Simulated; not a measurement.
# The substitutional impurity La_B in BP (F-43m) at charge 0, part 2 of 2

How does the lattice of BP (F-43m) respond to La_B at charge 0, and which states lie at the filling edge? The model is a cell of 54 host atoms with 1 B taken out and 1 La put in.

Plane-wave PAW DFT, r2SCAN; relaxation and single points of a defect supercell.

So far. Step 2 (Geometry, r2SCAN): Among the atoms that came to bonding distance: P24–P20 2.49 Å (from 3.21); P22–P20 2.42 Å (from 3.21).

## 3. Single point on the relaxed structure

Level of this step: plane-wave PAW DFT, r2SCAN; single point of a neutral defect supercell on the structure relaxed with r2SCAN; PAW set soft_1.

This run also reports how far each state near the gap is spread, and the spin density at the nuclei.

q0_M2.point/input.yaml

```yaml
crystal:
  checkpoint: "../q0_M2.relax.run"
  host: checkpoint
basis:
  ecutwfc: 500
  xc_grid: 2
hamiltonian:
  xc: r2scan
  pseudopotentials: { kind: paw, paw: { folder: soft_1 } }
kpoints:
  mp_grid: { grid: [2, 2, 2], shift: [0.5, 0.5, 0.5] }
magnetization:
  spin_polarized: true
  initial_magnetization: 2
  spin_locking: { lock_magnetization: hard }
scf:
  occupations: { method: fixed }
  max_iter: 60
output:
  forces: true
  eigenvalues: true
  charged_corrections:
    epsilon: 9.31
    static_epsilon: 9.42
    defect_position: [0.666667, 0.333333, 0.666667]
  eigenstates: { localisation: true }
  populations: true
  efg: {}
  band_densities: [{ bands: [v1, v1] }, { bands: [c1, c1] }]
  write_density: true
  write_potential: true
  volumetric_format: npy
  elf: true
checkpoint:
  read: "../q0_M2.relax.run"
  write: "../q0_M2.point.run"
  compress: false
  write_wavefunctions: false
  write_every: 100000
```

Started as:

```console
dft run input.yaml --threads 4 --pin off --max-ram 7536MiB --backend cpu --events-out ev --progress --plain --runs-dir out
```

Numbers of over 12 decimals in the logs are rounded to 6 here.

Output:

```text
[...]
crystal.checkpoint: the structure is that of <dir>, a `relax` run, at its step 15: its result, under r2scan at a charge of 0 e; 54 atoms read, 0 with a starting moment; crystal.structure_sha256 for this input is
La: projections on atomic orbitals take those of the free atom [Kr 4d10] 4f0 5s2 5p6 5d1 6s2, of charge +0.00 (hamiltonian.pseudopotentials.projection_atoms); the dataset's partial waves leave at most 1.9e-5 of an orbital's norm unspanned inside its sphere
La: output.efg is read without spin–orbit coupling, which moves field gradients at and beside such atoms by some per cent and up to a factor of two; PAW files take it under magnetization.noncollinear and magnetization.spin_orbit
[...]
Crystal: 54 atoms, lattice volume = 630.129 Å³
Basis set: ecut = 500 eV, 16049 PW (Γ), exchange–correlation on 144×144×144 points (8 copies of the dense FFT grid, shifted against one another)
Bands: 167, of which v1, the nominal top of the filled ones, is band 112 counted from 1 (111 counted from 0)
Symmetry: 1 space group operations
[...]
k-points: 4 of 8 (time reversal used)
[...]
Stability of the state it starts from, as read at its close in the collinear treatment: not read, because the mixer in use, unlike msr1, does not test its closes by its own steps (another_mixer); its run was given moments
Starting moments: Σ|m| = 2 μB on 54 of 54 sites; this step starts from the density that it was given
[...]
SCF iter   1: F=—  HF=-30850.860214 eV  |F-HF|=—  |Δ(HF+E_count)|=         —  Δρ=2.21e-7 (↑2.21e-7 ↓2.20e-7)  dr2=9.66e-10  dr2_τ=4.27e-12  dr2_m=2.13e-12  M=2.000 μB ∫|m|=2.063 μB  β_m=1.20  ethr=1.36e-12  ⟨swp⟩=3.5  Hψ=3166  notcnv=0
[...]
SCF iter   2: F=-30850.860214 eV  HF=-30850.860214 eV  |F-HF|=2.33e-10  |Δ(HF+E_count)|=  1.89e-10  Δρ=1.67e-7 (↑1.65e-7 ↓1.67e-7)  dr2=5.38e-10  dr2_τ=2.46e-12  dr2_m=1.72e-13  M=2.000 μB ∫|m|=2.063 μB  ethr=1.00e-12  ⟨swp⟩=7.0  Hψ=5420  notcnv=0
SCF 1 converged in 2 iterations: F = -30850.860214 eV  dr2 = 5.38e-10
[...]
this state was not tested for a lower state beside it, because the mixer in use, unlike msr1, does not test its closes by its own steps (another_mixer; see scf.mixing.algorithm and scf.lower_state_search)
SCF converged after 2 iterations
Magnetization: 2.0000 μB (113.0000 up, 111.0000 down)
Absolute magnetization: 2.0662 μB (∫|ρ↑−ρ↓|, with the PAW one-centre terms)
[...]
Per-site moments (μB) at R_I (Å): [(0.00496186, 0.808517), (0.010526, 0.789469), (0.00523127, 0.807824), [... 51 left out ...]
Free energy (F): -30850.860214 eV
[...]
Internal energy: -30850.860214 eV  (E = F + TS)
E sigma→0 (E₀):  -30850.860214 eV
Fermi energy:    10.921105 (↑ 11.569652, ↓ 9.971804) eV
[...]
--- Forces (eV/Å), atoms counted from 1 ---
  atom   1  B      0.00159683     0.00143404    -0.00157671
  atom   2  P      0.00819792     0.00530543    -0.00121163
  [... 2 atoms left out ...]
  atom   5  B     -0.00136922     0.00189691    -0.00041801
  [... 3 atoms left out ...]
  atom   9  B     -0.00056447     0.00121637     0.00028346
  [... 12 atoms left out ...]
  atom  22  P     -0.00592044    -0.00860110    -0.00462619
  [... 1 atom left out ...]
  atom  24  P     -0.00229218    -0.00106513     0.00073344
  [... 3 atoms left out ...]
  atom  28  P     -0.00437892     0.00008777    -0.00769231
  [... 6 atoms left out ...]
  atom  35  B     -0.00045152     0.00009526    -0.00150770
  [... 4 atoms left out ...]
  atom  40  P     -0.01064483     0.01007297     0.01227466
  [... 6 atoms left out ...]
  atom  47  La     0.01264560    -0.00424369     0.00357309
  [... 3 atoms left out ...]
  atom  51  B     -0.00031789    -0.00019802     0.00002188
  [... 1 atom left out ...]
  atom  53  B      0.00156719     0.00164814     0.00057791
  [... 1 atom left out ...]
  max |Σ_I F_I| component: 5.34e-3 eV/Å
--- PAW observables at the nuclei: V_zz in 10²¹ V/m², potentials from the cell's mean, atoms counted from 1 ---
  [... 8 lines on atoms farther from the defect left out ...]
  atom   5  B  V_zz =    +0.210032   η = 0.7310   by run symmetry: allowed
            electrostatic potential = -326.677371 V   contact ρ = 485.072085 e/Å³   contact ρ_s (e/Å³): all electrons +0.064304, valence +0.061393
  [... 6 lines on atoms farther from the defect left out ...]
  atom   9  B  V_zz =    -0.205737   η = 0.6569   by run symmetry: allowed
[...]
atom  22  P  V_zz =    -6.018692   η = 0.3138   by run symmetry: allowed
[...]
atom  24  P  V_zz =    -4.876148   η = 0.5456   by run symmetry: allowed
[...]
atom  28  P  V_zz =    -7.860187   η = 0.1810   by run symmetry: allowed
[...]
atom  35  B  V_zz =    +0.207721   η = 0.7133   by run symmetry: allowed
[...]
atom  40  P  V_zz =    -7.866053   η = 0.1978   by run symmetry: allowed
[...]
atom  47  La V_zz =    -7.954302   η = 0.8087   by run symmetry: allowed
[...]
atom  51  B  V_zz =    -0.205469   η = 0.6892   by run symmetry: allowed
[...]
atom  53  B  V_zz =    -0.255138   η = 0.3255   by run symmetry: allowed
[...]
--- Band table (eV; the first three rows and the last of 8) ---
[...]
[... further k-points left out ...]
--- Löwdin populations: 54 sites ---
  site symbol       q [e]    m [muB]
     0      B      3.6448     0.0143
     1      P      4.2418     0.0103
  [... 2 atoms left out ...]
     4      B      3.6481     0.0150
  [... 3 atoms left out ...]
     8      B      3.6637     0.0383
  [... 12 atoms left out ...]
    21      P      4.3799     0.2036
  [... 1 atom left out ...]
    23      P      4.3832     0.2364
  [... 3 atoms left out ...]
    27      P      4.5299     0.0111
  [... 6 atoms left out ...]
    34      B      3.6488     0.0152
  [... 4 atoms left out ...]
    39      P      4.5260     0.0112
  [... 6 atoms left out ...]
    46     La     10.9306     0.2417
  [... 3 atoms left out ...]
    50      B      3.6634     0.0375
  [... 1 atom left out ...]
    52      B      3.6685     0.0335
  [... 1 atom left out ...]
  spilling = 0.009264 (of n_electrons = 224.000000)
--- Band densities, each state counted as filled ---
  window                                       electrons  max residual (eV)  cut levels
  bands: [v1, v1]                    1.000000 + 1.000000             5.5e-6           0
  bands: [c1, c1]                    1.000000 + 1.000000             6.4e-6           0
```

The job ended after 1.8 min (4 threads of Arm Neoverse N1, shared host; peak memory 3.1 GiB).

States next to the filling edge at the first k-point, on the run's own zero (eigenstates.tsv). The participation number counts the atoms that a state is spread over, of 54; bands count from 0.

| spin | band | energy (eV) | occupation | participation | largest share on | share |
| --- | --- | --- | --- | --- | --- | --- |
| down | 105 | 8.582 | 1.00 | 43.2 | P24 | 0.06 |
| down | 106 | 8.655 | 1.00 | 48.9 | P22 | 0.04 |
| down | 107 | 9.013 | 1.00 | 38.3 | P28 | 0.07 |
| down | 108 | 9.163 | 1.00 | 37.2 | P24 | 0.09 |
| down | 109 | 9.757 | 1.00 | 26.8 | P22 | 0.12 |
| down | 110 | 9.894 | 1.00 | 18.1 | P40 | 0.13 |
| down | 111 | 10.273 | 0.00 | 18.8 | P24 | 0.13 |
| down | 112 | 11.357 | 0.00 | 26.5 | La47 | 0.13 |
| down | 113 | 11.595 | 0.00 | 37.8 | La47 | 0.08 |
| down | 114 | 11.600 | 0.00 | 47.0 | P22 | 0.04 |
| down | 115 | 11.841 | 0.00 | 46.6 | La47 | 0.06 |
| up | 107 | 8.978 | 1.00 | 37.9 | P28 | 0.07 |
| up | 108 | 9.030 | 1.00 | 38.9 | P24 | 0.08 |
| up | 109 | 9.530 | 1.00 | 23.3 | P22 | 0.15 |
| up | 110 | 9.844 | 1.00 | 28.7 | P24 | 0.10 |
| up | 111 | 9.855 | 1.00 | 20.2 | P40 | 0.14 |
| up | 112 | 11.171 | 1.00 | 22.4 | La47 | 0.15 |
| up | 113 | 11.478 | 0.00 | 32.1 | La47 | 0.10 |
| up | 114 | 11.536 | 0.00 | 44.9 | P22 | 0.05 |
| up | 115 | 11.749 | 0.00 | 46.2 | La47 | 0.06 |
| up | 116 | 11.815 | 0.00 | 47.9 | La47 | 0.04 |
| up | 117 | 11.935 | 0.00 | 44.5 | La47 | 0.06 |

Under r2SCAN at the first k-point of a 2×2×2 shifted mesh, the highest filled state is spin up, spread over 22 of 54 atoms, and the lowest empty one, 0.90 eV below it, is spin down, spread over 19 of 54 atoms.

Löwdin populations of the atoms near the centre, and their excess over far atoms of the same element, which can also hold differences between inequivalent host sites (the log counts sites from 0):

| atom | distance from the centre (Å) | electrons | excess |
| --- | --- | --- | --- |
| La47 | 0.76 | 10.931 | - |
| P28 | 2.13 | 4.530 | 0.257 |
| P40 | 2.14 | 4.526 | 0.253 |
| P24 | 2.82 | 4.383 | 0.110 |
| P22 | 2.87 | 4.380 | 0.107 |
| B35 | 3.20 | 3.649 | 0.007 |
| B5 | 3.20 | 3.648 | 0.007 |
| B51 | 3.23 | 3.663 | 0.022 |

The largest moments in the atoms' spheres: La47 0.08, P24 0.08, P22 0.07, B45 0.07, B43 0.06, B29 0.03 μB.

Isotropic hyperfine couplings from the contact spin densities (Fermi contact term with core polarisation, no dipolar part), the largest:

| atom | isotope | distance from the centre (Å) | contact spin density (e/Å³) | A (MHz) |
| --- | --- | --- | --- | --- |
| P24 | 31P | 2.82 | 2.04 | 273.3 |
| P22 | 31P | 2.87 | 1.91 | 255.7 |
| P4 | 31P | 4.90 | 0.540 | 72.4 |
| P34 | 31P | 4.89 | 0.531 | 71.2 |
| P2 | 31P | 4.91 | 0.485 | 65.1 |
| P32 | 31P | 4.90 | 0.475 | 63.8 |
| P52 | 31P | 3.75 | 0.316 | 42.4 |
| P48 | 31P | 5.87 | 0.316 | 42.3 |
| P10 | 31P | 3.74 | 0.315 | 42.3 |
| P20 | 31P | 4.93 | 0.285 | 38.2 |

Spin density in the bc plane at fractional x = 0.667, through the centre, with atoms of B and La within 0.45 Å of it.

Values in units of 1e-2 e/Å³, 13 rows by 16 columns, each cell a mean:
```
 0.7  1.2  0.5  0.2  0.3  1.6  1.7  0.4  0.2  0.2  0.1  0.1  0.0  0.2  0.6  0.4
 0.3  0.6  0.5  0.1 -0.1  0.3  0.9  0.8  0.5  0.2  0.1  0.0  0.1  0.4  0.4  0.2
 0.4  0.7  0.9  0.3  0.3  0.3  0.3  0.3  0.1  0.1  0.2  0.2  0.2  0.5  0.8  0.3
 1.1  1.0  1.4  1.5  1.4  1.6  0.9  0.4  0.2  0.5  0.8  0.6  0.2  0.2  0.6  0.7
 1.8  1.7  0.6  0.5  1.8  1.7  0.9  0.9  0.5  0.2  0.5  1.0  0.6  0.1  0.6  1.0
 0.8  0.7  0.4  0.3  0.3  1.4  0.9  0.6  0.6  0.1  0.2  0.5  0.7  0.5  0.8  1.0
 0.2  0.4  0.6  0.4  0.2  0.3  0.4  0.2  0.2  0.1  0.1  0.1  0.2  0.3  0.4  0.4
 0.4  0.3  0.4  0.3  0.7  1.7  1.2  0.4  0.2  0.4  0.3  0.2  0.1  0.1  0.0  0.3
 0.4  0.3  0.1  1.0  4.2  4.0  2.3  0.8  0.2  0.5  0.7  1.2  0.7  0.1  0.2  0.2
 0.2  0.3  0.5  0.6  3.6  6.7  2.3  0.3  0.1  0.0  0.4  1.0  0.9  0.1  0.5  0.5
 0.1  0.1  0.3  1.1  0.6  0.3  0.8  0.4  0.4  0.2  0.1  0.2  0.1  0.0  1.0  1.1
 0.5  0.4  0.3  1.0  5.6  4.6  0.8  0.2  0.2  0.2  0.2  0.2  0.1  0.0  0.5  1.4
 1.2  0.5  0.3  0.1  2.5  5.8  2.3  0.3  0.1  0.0  0.2  0.5  0.3  0.2  0.2  0.5
```
Columns run along b (9.6 Å), rows up along c (9.6 Å). Atoms in or near the plane, at fractional coordinates: B at (0.99, 0.01), B at (0.00, 0.33), B at (0.99, 0.66), B at (0.34, 0.00), B at (0.34, 0.32), La at (0.28, 0.72), B at (0.67, 0.00), B at (0.67, 0.33), B at (0.67, 0.67).

Valence density in the bc plane at fractional x = 0.667, through the centre, with atoms of B and La within 0.45 Å of it. It is the smooth field of the valence electrons, not physical close to the nuclei.

Ten even steps from '_' (0.1 e/Å³) to '@' (1.7 e/Å³), each cell a mean:
```
--------::::----==----==----::----==----==--::::::--==
--::::::::::::::::::::--------------------------------
::......................::----------::....::--------::
..____..........__________..::----::..______..::----::
..____..--++==--..__________..------..________..::--::
::..__..++%%%%##==..__________::----::..______..::----
--......==@@@@@@%%==..________..--==--::..____..::----
::--....::**@@@@@@**::..__....::----::--::......::--::
----::....::**%%%%**--....::::----==--====--::::--====
------::....::--==--::....::------==------==------==--
::::::::::..........____..::--------::....::--------::
......::::::::..__________..::----::....____..::----::
..____....::::::..__________..::----::________..----::
::______..::----::..__________::--==::..______..::----
--::..____..::--==--::..______..--==--::..____..::----
::--::......::----::--::......::----::--::......::----
--------::::::--------==--::::----==--====--::::----==
--::--------------------==----------------==----------
......::--------::::....::----------::....::--------::
..______..::----::..______..::----::..______..::----::
..________..::--::..________..::----..________..------
::..______..::----::..________::----::..______..::====
--::........::------::..______..--==--::..____..::--==
::----::::::------::----......::----::--::......::--::
```
Columns run along b (9.6 Å), rows up along c (9.6 Å). Atoms in or near the plane, at fractional coordinates: B at (0.99, 0.01), B at (0.00, 0.33), B at (0.99, 0.66), B at (0.34, 0.00), B at (0.34, 0.32), La at (0.28, 0.72), B at (0.67, 0.00), B at (0.67, 0.33), B at (0.67, 0.67).

Electrostatic potential energy in the bc plane at fractional x = 0.667, through the centre, with atoms of B and La within 0.45 Å of it. With pseudopotentials it is smooth inside the atoms' cores, unlike the true potential.

Ten even steps from '_' (-32 eV) to '@' (12 eV), each cell a mean:
```
__..**%%##**####==____==##########::____++%%########--
****##%%%%%%%%%%%%**==**##**----**##++==**%%**--==**##
%%%%%%@@@@%%%%@@@@@@@@%%%%##--..--##%%%%%%%%##--..==##
%%@@@@%%%%##%%%%@@@@@@@@@@%%**====**%%@@@@@@%%**====##
@@@@@@##**====**%%@@@@@@@@@@@@%%####@@@@@@@@@@%%####%%
%%@@@@##==..__..==##@@@@@@@@@@%%####%%@@@@@@@@@@%%####
==%%@@%%++__......==%%@@@@@@@@%%==..--##@@@@@@@@##--..
__==%%%%##::__..__::**@@@@@@@@%%==____::##@@@@@@##--__
__..##@@%%**--..__::**%%@@%%%%####--__..++%%##**##**..
====##%%%%%%##++==++##%%@@##++==**##++++####++--==****
%%%%%%%%%%%%%%%%%%%%%%@@@@%%++::::**%%%%@@%%**::..==##
@@@@@@%%####%%@@@@@@@@@@@@@@##==--++%%@@@@@@%%**====##
@@@@@@%%######%%@@@@@@@@@@@@@@%%**##%%@@@@@@@@%%####%%
%%@@@@@@%%%%%%%%%%%%@@@@@@@@@@%%####%%@@@@@@@@@@%%####
--##@@@@@@@@%%++--==##@@@@@@@@%%==::--##@@@@@@@@%%--..
__--##@@%%%%%%++____::##@@@@@@%%==____::##@@%%%%%%==__
__..**%%##**####--____==%%########::____++%%##**##**::
++++##%%**--==**##==--++##**----**##++==**##++--==**##
%%%%@@%%##--::==##%%%%%%%%##--..--##%%%%%%%%**::..==##
@@@@@@@@%%**==++##@@@@@@@@%%**====**%%@@@@@@%%**====##
@@@@@@@@@@%%%%##%%@@@@@@@@@@@@######@@@@@@@@@@%%%%##%%
%%@@@@@@@@@@%%####%%@@@@@@@@@@%%####%%@@@@@@@@@@%%****
::##%%%%##%%%%++..::**@@@@@@@@%%==..--##@@@@@@@@##--__
__::####****##++____..**%%@@@@%%==____::##@@@@@@%%--__
```
Columns run along b (9.6 Å; values clipped at the 3rd and 97th percentile), rows up along c (9.6 Å). Atoms in or near the plane, at fractional coordinates: B at (0.99, 0.01), B at (0.00, 0.33), B at (0.99, 0.66), B at (0.34, 0.00), B at (0.34, 0.32), La at (0.28, 0.72), B at (0.67, 0.00), B at (0.67, 0.33), B at (0.67, 0.67).

From the caveats of place-levels on the r2SCAN run of this state at a 2×2×2 shifted mesh, each cut to its opening words:

- charge 0 (2 μB): the far atoms show a dipole or second moment of the defect's charge, for which the correction takes or leaves out 0.323 eV: further moments aren't read, and [...]
- charge 0 (2 μB): its moments are held at its close (magnetization.spin_locking), by a field of 0.496 eV a Bohr magneton, and its energy and levels are of the state that this [...]
- charge 0 (2 μB): filled levels lie above empty ones at the fixed electron count
- charge 0 (2 μB): flagged: stability check not made

## 4. Results

- charge: 0
- total moment: 2.00 μB, locked in the input
- energy over the lowest state of this charge, uncorrected: 1.01 eV
- energy gained in the first finished relaxation of this state as set up: 18.18 eV, from the randomly displaced start
- largest displacement from the ideal sites: 0.91 Å
- neighbours of La47: P 2.50, P 2.53, P 2.66, P 2.66, B 2.78, B 2.79, B 2.81, B 2.82 Å
- move of La47 off its site: 0.75 Å
- highest filled state at the first k-point: spin up, spread over 22 of 54 atoms
- lowest empty state at the first k-point: 0.90 eV below it, spin down, spread over 19 of 54 atoms
- largest contact hyperfine coupling: 273 MHz (31P, P24)

What this shows: At charge 0 the cell relaxes by 18.18 eV from its start (a figure that depends in part on that start) in its first finished relaxation; after the last one (r2SCAN) atoms stand up to 0.91 Å from the ideal sites; at the first k-point the highest filled state is spread over 22 of 54 atoms and the lowest empty one lies 0.90 eV below it. place-levels (r2SCAN) holds charge 0 at 0 μB (lowest) and 2 μB (1.01 eV over the lowest), and puts (+1/0) at 0.41 eV and (0/−1) at 1.46 eV (with band filling) above the valence top, with a gap of 1.41 eV. Another run of this charge, with another spin or start, lies 1.01 eV lower under r2SCAN at a 2×2×2 shifted mesh, so this is not the ground state. The energy fell by 18.176 eV from the randomly displaced start; against the sites as typed, P22 ends farthest off, by 0.91 Å, once the mean shift is taken out. La47 ends 0.76 Å from where it was put, so the defect's name tells the start alone. Keep in mind: r2SCAN makes the gap too small and tends to spread out bound carriers; spin–orbit coupling, which can matter with heavy atoms, is left out.

[Logs are printed without paths, hosts, clocks, repeated set-up lines and the standing remarks that a program may print on its own settings, such as how far it seeks lower states.]

[Hosts, paths, dates, database ids (printed as entryN), source tags and the programs' standing remarks are cut or masked in the printed files.]

[A defect's name tells the site on which it was built; relaxed atoms can leave that site.]

[For some hosts the program warned that the k-mesh of the response run may be too coarse for force constants and the static dielectric constant; such warnings are not shown here.]
